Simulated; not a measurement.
# Eu in Cmcm, not its usual structure: parallel and opposed starts, part 2 of 2

Aim: find out whether Eu in Cmcm, not its usual structure carries moments, and which collinear order costs least.

Plane-wave spin-polarised DFT; first run at PBEsol with U = 6 eV on Eu f; each input names its own settings.

So far, largest site moment (μB): step 2 (order 1, typed as ferro ++) 7.27; step 3 (run 2 (antiferro +−)) 7.11; step 4 (run 3 (antiferro q=(0,1/2,1/2) +−+−)) 7.10; step 5 (run 4 (antiferro q=(0,1/2,0) +−−+)) 7.13.

This is not the structure that Eu takes at ambient pressure and room temperature (bcc); it is a model or a phase of other conditions.

### 6. Order 5, typed as antiferro q=(0,1/2,0) +−+−

Level of this step: PBEsol with U = 6 eV on Eu f; plane-wave spin-polarised DFT, collinear, default PAW files, self-consistent single point.

The cell is doubled to 4 atoms to hold this order.

input.yaml reads:

```yaml
crystal:
  lattice:
    - [1.99706651, -3.47970938, 0.0]
    - [3.99413302, 6.95941876, 0.0]
    - [0.0, 0.0, 6.34072505]
  atoms:
    - { symbol: Eu, position: [0.83686714, 0.08156643, 0.25], spin: 7.0 }
    - { symbol: Eu, position: [0.83686714, 0.58156643, 0.25], spin: -7.0 }
    - { symbol: Eu, position: [0.16313286, 0.41843357, 0.75], spin: 7.0 }
    - { symbol: Eu, position: [0.16313286, 0.91843357, 0.75], spin: -7.0 }
magnetization:
  spin_polarized: true
kpoints:
  mp_grid: { grid: [12, 6, 6] }
hamiltonian:
  xc: pbesol
  hubbard:
    sites: [{ species: Eu, l: f, u_eff: 6.0 }]
    projectors: ortho-atomic
scf:
  occupations: { method: fermi_dirac, width: 0.1 }
  lower_state_search: "off"
checkpoint:
  write: ground.run
  compress: false
  write_wavefunctions: false
  write_every: 100000
```

Run with:

```
> dft run input.yaml --threads 4 --pin off --max-ram 8192MiB --backend cpu --events-out ev --progress --plain --runs-dir out
```

Numbers of over 12 decimals in the logs are rounded to 6 here.

Log:

```text
[...]
Crystal: 4 atoms, lattice volume = 176.252 Å³
Basis set: ecut = 420 eV, 3467 PW (Γ)
Bands: 58, of which v1, the nominal top of the filled ones, is band 34 counted from 1 (33 counted from 0)
Symmetry: 4 space group operations
[...]
k-points: 152 of 432
[...]
Starting moments: Σ|m| = 28 μB on 4 of 4 sites
[...]
k-point 0 ↑: bands = [... 30 lower, 6.1478, 7.2032, 7.3863, 8.0053, 8.3042, 8.8803, 9.6453, 10.3439, ... 21 higher]
  k-point 1 ↑: bands = [... 30 lower, 6.1454, 7.0288, 7.3431, 7.9721, 8.5109, 8.8396, 9.5898, 10.3507, ... 21 higher]
  k-point 2 ↑: bands = [... 30 lower, 6.1403, 6.5231, 7.3467, 7.7824, 8.8953, 8.9102, 9.6483, 10.2818, ... 21 higher]
  k-point 151 ↓: bands = [... 30 lower, 7.7876, 7.7876, 7.8886, 7.8886, 9.1193, 9.1193, 9.2356, 9.2356, ... 21 higher]
Occupation matrices written to <dir>
[key lines of the parts left out:]
SCF converged after 15 iterations (12 of them on 58 bands)
Magnetization: 0.0000 μB (34.0000 up, 34.0000 down)
Free energy (F): -34656.513953 eV
Fermi energy:    8.481841 eV
```

It took 2.8 min on 4 threads of Arm Neoverse N1, shared host; peak memory 2.4 GiB.

The run ends antiferromagnetic, with moments up to 7.08 μB, 41.1 meV an atom above the first run in free energy.

### 7. Ranking

Lowest of the starts tried; no proof of the ground state. Ranking, by row:

```
                 typed order        final state  order kept  energy over the lowest (meV an atom)  energy (meV a magnetic atom)  largest moment (μB)  net moment (μB a cell)  atoms
                    ferro ++      ferromagnetic         yes                                     0                             0                7.266                   15.18      2
  antiferro q=(0,1/2,0) +--+  antiferromagnetic         yes                                 27.43                         27.43                7.132                       0      4
                antiferro +-  antiferromagnetic         yes                                 33.28                         33.28                7.106                       0      2
antiferro q=(0,1/2,1/2) +-+-  antiferromagnetic         yes                                 34.73                         34.73                7.099                       0      4
  antiferro q=(0,1/2,0) +-+-  antiferromagnetic         yes                                 41.13                         41.13                7.076                       0      4
```

### 8. Check by the couplings

Couplings from a run on the lowest state (constrained moments), the nearest shells, then any above a tenth of the largest J:

```
 pair  distance (Å)  mean J (meV)  range within the shell (meV)
Eu–Eu          3.90          5.10                             0
Eu–Eu          3.94          4.87                             0
Eu–Eu          3.99          3.86                             0
Eu–Eu          4.01          3.83                             0
Eu–Eu          5.58        -0.299                             0
Eu–Eu          5.66        -0.336                             0
Eu–Eu          6.34        -0.160                             0
Eu–Eu          6.86        -0.594                             0
Eu–Eu          6.89        -0.568                             0
Eu–Eu          6.93        -0.597                          0.11
Eu–Eu          6.96        -0.665                             0
Eu–Eu          7.99        -0.615                             0
Eu–Eu          8.02        -0.595                             0
```

With E = −Σ J e·e over ordered pairs, summed pair by pair out to 11.95 Å, the orders cost (meV a magnetic atom):

```
                 typed order  self-consistent  from the couplings
                    ferro ++              0.0                 0.0
  antiferro q=(0,1/2,0) +--+             27.4                31.3
                antiferro +-             33.3                36.6
antiferro q=(0,1/2,1/2) +-+-             34.7                39.7
  antiferro q=(0,1/2,0) +-+-             41.1                49.4
```

### 9. Outcome

```
lowest state found                : ferromagnetic (typed ferro ++)
largest site moment in that state : 7.27 μB
net moment a cell in that state   : 15.2 μB
next state                        : antiferromagnetic, 27.4 meV a magnetic atom higher
```

**Reading.** Of the runs that finished, the ferromagnetic state from the start «ferro ++» lies lowest, with moments up to 7.27 μB, 27 meV a magnetic atom below the next, an antiferromagnetic state. The moments on Eu change by no more than 3 % between the orders, so they keep their size. A coupling run on the lowest state with moments reads a negative rotation (-15 meV a cell at q = (0.17, -0.25, 0.00) of its cell, a point of a coarse mesh), so another order, collinear or not, may lie lower; for orders in the ranking the self-consistent energies outweigh this reading. The couplings rank the orders as the self-consistent runs do; the largest miss is 8.23 meV, on an order at 41.1 meV.

Caveats: The k meshes of the cells are not all equivalent, which blurs small differences. Only free energies at a smearing of 0.1 eV are compared; with states at the Fermi level the differences shift at zero width. Only 5 distinct end states were reached, which is no proof of the ground state: further patterns and wavevectors are not in the ranking. The cell is a computed entry of a database, at its computed volume; whether it is the phase that this substance takes at low temperature was not checked, so the results belong to this structure alone. The program's own search for lower states was off in the run that this rests on. The 4f shell is half filled, so it carries no orbital moment to first order.

[Logs and program files are shortened in this print: banners, set-up blocks, solver, clock and traceback lines can be left out without a mark of their own.]

[Logs are printed without paths, hosts, clocks, repeated set-up lines and the standing remarks that a program may print on its own settings, such as how far it seeks lower states.]

[Hosts, paths, dates, database ids (printed as entryN), source tags and the programs' standing remarks are cut or masked in the printed files.]

[Where a cell is said to come from a database of computed structures, the database is the Materials Project.]
